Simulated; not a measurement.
# EuMn2Sb2: parallel and opposed starts, part 2 of 2

Does EuMn2Sb2 prefer parallel or opposed moments?

Plane-wave spin-polarised DFT; first run at PBE with U = 6 eV on Eu f; each input names its own settings.

So far, largest site moment (μB): step 2 (order 1, typed as ferro +++) 7.00; step 3 (order 2, typed as ferri ++−) 6.94; step 4 (start 3: antiferro q=(0,1/2,1/2) +−−+−+) 6.96.

In doubt: couplings from runs with rigid moments are approximate, which bears on exchange couplings and what follows from them.

## (5) Run 4 (antiferro q=(0,0,1/2) +−+−+−)

Level of this step: PBE with U = 6 eV on Eu f; plane-wave spin-polarised DFT, collinear, default PAW files, self-consistent single point.

A self-consistent run from these starting moments shows which magnetic state they lead to.

This order needs a doubled cell of 10 atoms.

This run holds the same structure in another cell (b 9.140 → 4.570 Å, c 8.920 → 15.320 Å, α 59.2 → 90.0°, β 104.8 → 90.0°).

Contents of input.yaml:

```yaml
crystal:
  lattice:
    - [4.57, 0.0, 0.0]
    - [-2.285, 3.9577360953, 0.0]
    - [0.0, 0.0, 15.32]
  atoms:
    - { symbol: Eu, position: [0.0, 0.0, 0.0], spin: 7.0 }
    - { symbol: Eu, position: [0.0, 0.0, 0.5], spin: -7.0 }
    - { symbol: Mn, position: [0.3333333333, 0.6666666667, 0.31], spin: 3.5 }
    - { symbol: Mn, position: [0.3333333333, 0.6666666667, 0.81], spin: -3.5 }
    - { symbol: Mn, position: [0.6666666667, 0.3333333333, 0.19], spin: 3.5 }
    - { symbol: Mn, position: [0.6666666667, 0.3333333333, 0.69], spin: -3.5 }
    - { symbol: Sb, position: [0.3333333333, 0.6666666667, 0.13] }
    - { symbol: Sb, position: [0.3333333333, 0.6666666667, 0.63] }
    - { symbol: Sb, position: [0.6666666667, 0.3333333333, 0.37] }
    - { symbol: Sb, position: [0.6666666667, 0.3333333333, 0.87] }
magnetization:
  spin_polarized: true
kpoints:
  mp_grid: { grid: [8, 8, 3] }
hamiltonian:
  xc: pbe
  hubbard:
    sites: [{ species: Eu, l: f, u_eff: 6.0 }]
    projectors: ortho-atomic
scf:
  occupations: { method: fermi_dirac, width: 0.1 }
  lower_state_search: "off"
checkpoint:
  write: ground.run
  compress: false
  write_wavefunctions: false
  write_every: 100000
```

Run with:

```sh
dft run input.yaml --threads 4 --pin off --max-ram 8192MiB --backend cpu --events-out ev --progress --plain --runs-dir out
```

Numbers of over 12 decimals in the logs are rounded to 6 here.

The log of the run:

```text
[...]
Crystal: 10 atoms, lattice volume = 277.091 Å³
Basis set: ecut = 420 eV, 5457 PW (Γ)
Bands: 110, of which v1, the nominal top of the filled ones, is band 77 counted from 1 (76 counted from 0)
Symmetry: 6 space group operations
[...]
k-points: 25 of 192 (time reversal used)
[...]
Starting moments: Σ|m| = 28 μB on 6 of 10 sites
[...]
Free energy (F): -59067.879330 eV
[...]
Internal energy: -59067.578930 eV  (E = F + TS)
E sigma→0 (E₀):  -59067.729130 eV
Entropy (-TS):   -0.300401 eV (-30.040 meV/atom)
Fermi energy:    9.831914 eV
[...]
Occupation matrices written to <dir>
[key lines of the parts left out:]
SCF converged after 21 iterations
Magnetization: 0.0000 μB (77.0000 up, 77.0000 down)
```

Elapsed: 49 s, on 4 threads of Arm Neoverse V2, shared host; peak memory 1.7 GiB.

The run ends antiferromagnetic, with moments up to 6.95 μB, 1.84 meV an atom below the first run in free energy.

## (6) Run 5 (antiferro q=(0,0,1/2) +−−++−)

This order needs a doubled cell of 10 atoms.

Changes to input.yaml since step 5:

```diff
@@ -8,4 +8,4 @@
     - { symbol: Eu, position: [0.0, 0.0, 0.5], spin: -7.0 }
-    - { symbol: Mn, position: [0.3333333333, 0.6666666667, 0.31], spin: 3.5 }
-    - { symbol: Mn, position: [0.3333333333, 0.6666666667, 0.81], spin: -3.5 }
+    - { symbol: Mn, position: [0.3333333333, 0.6666666667, 0.31], spin: -3.5 }
+    - { symbol: Mn, position: [0.3333333333, 0.6666666667, 0.81], spin: 3.5 }
     - { symbol: Mn, position: [0.6666666667, 0.3333333333, 0.19], spin: 3.5 }
```

The log of the run:

```text
[...]
Crystal: 10 atoms, lattice volume = 277.091 Å³
Basis set: ecut = 420 eV, 5457 PW (Γ)
Bands: 110, of which v1, the nominal top of the filled ones, is band 77 counted from 1 (76 counted from 0)
Symmetry: 12 space group operations
[...]
k-points: 25 of 192
[...]
Starting moments: Σ|m| = 28 μB on 6 of 10 sites
[...]
Free energy (F): -59068.813226 eV
[...]
Internal energy: -59068.735244 eV  (E = F + TS)
E sigma→0 (E₀):  -59068.774235 eV
Entropy (-TS):   -0.077982 eV (-7.798 meV/atom)
Fermi energy:    9.857087 eV
[...]
Occupation matrices written to <dir>
[key lines of the parts left out:]
SCF converged after 17 iterations
Magnetization: 0.0000 μB (77.0000 up, 77.0000 down)
```

Run time: 22 s. Hardware: 4 threads; peak memory 1.8 GiB; 84 s of CPU time.

The run ends antiferromagnetic, with moments up to 6.97 μB, 95.2 meV an atom below the first run in free energy.

## (7) Energies of the orders

Lowest of the starts tried; no proof of the ground state. Ranking, by row:

| typed order | final state | order kept | energy over the lowest (meV an atom) | energy (meV a magnetic atom) | largest moment (μB) | net moment (μB a cell) | atoms |
| --- | --- | --- | --- | --- | --- | --- | --- |
| ferri ++- | ferrimagnetic | yes | 0 | 0 | 6.945 | 7.018 | 5 |
| antiferro q=(0,0,1/2) +--++- | antiferromagnetic | yes | 4.74 | 7.901 | 6.966 | 0 | 10 |
| antiferro q=(0,1/2,1/2) +--+-+ | antiferromagnetic | yes | 39.36 | 65.61 | 6.961 | 0 | 10 |
| antiferro q=(0,0,1/2) +-+-+- | antiferromagnetic | yes | 98.13 | 163.6 | 6.947 | 0 | 10 |
| ferro +++ | ferromagnetic | yes | 99.97 | 166.6 | 7.004 | 15.91 | 5 |

## (8) Check by the couplings

Couplings from a run on the lowest state (rigid moments), the nearest shells, then any above a tenth of the largest J:

| pair | distance (Å) | mean J (meV) | range within the shell (meV) |
| --- | --- | --- | --- |
| Mn–Mn | 3.22 | -33.5 | 0 |
| Eu–Mn | 3.93 | 0.0619 | 0.89 |
| Eu–Eu | 4.57 | 0.151 | 0 |
| Mn–Mn | 4.57 | -6.75 | 0.045 |
| Eu–Mn | 5.43 | 1.03 | 0.045 |
| Mn–Mn | 5.59 | -0.823 | 0 |
| Eu–Mn | 6.03 | 0.671 | 0.22 |
| Mn–Mn | 6.39 | -0.527 | 0 |

With E = −Σ J e·e over ordered pairs, summed pair by pair out to 11.15 Å, the orders cost (meV a magnetic atom):

| typed order | self-consistent | from the couplings |
| --- | --- | --- |
| ferri ++- | 0.0 | 0.0 |
| antiferro q=(0,0,1/2) +--++- | 7.9 | 9.3 |
| antiferro q=(0,1/2,1/2) +--+-+ | 65.6 | 56.9 |
| antiferro q=(0,0,1/2) +-+-+- | 163.5 | 134.5 |
| ferro +++ | 166.6 | 138.8 |

## (9) Results

```
lowest state found                : ferrimagnetic (typed ferri ++−)
largest site moment in that state : 6.94 μB
net moment a cell in that state   : 7.02 μB
next state                        : antiferromagnetic, 7.90 meV a magnetic atom higher
```

Of the runs that finished, the ferrimagnetic state from the start «ferri ++−» lies lowest, with moments up to 6.94 μB, 7.9 meV a magnetic atom below the next, an antiferromagnetic state. The moments on Eu and Mn change by no more than 2 % between the orders, so they keep their size. The couplings rank the orders as the self-consistent runs do; the largest miss is 29.0 meV, on an order at 164 meV.

To bear in mind: The k meshes of the cells are not all equivalent, which blurs small differences. Only free energies at a smearing of 0.1 eV are compared; with states at the Fermi level the differences shift at zero width. Only 5 distinct end states were reached, which is no proof of the ground state: further patterns and wavevectors are not in the ranking. The cell is a database entry; whether it is the phase that this substance takes at low temperature was not checked, so the results belong to this structure alone. The program's own search for lower states was off in the run that this rests on. The 4f shell is half filled, so it carries no orbital moment to first order.

[Logs and program files are shortened in this print: banners, set-up blocks, solver, clock and traceback lines can be left out without a mark of their own.]

[Logs are printed without paths, hosts, clocks, repeated set-up lines and the standing remarks that a program may print on its own settings, such as how far it seeks lower states.]

[Hosts, paths, dates, database ids (printed as entryN), source tags and the programs' standing remarks are cut or masked in the printed files.]

[Where a cell is said to come from a database of computed structures, the database is the Materials Project.]
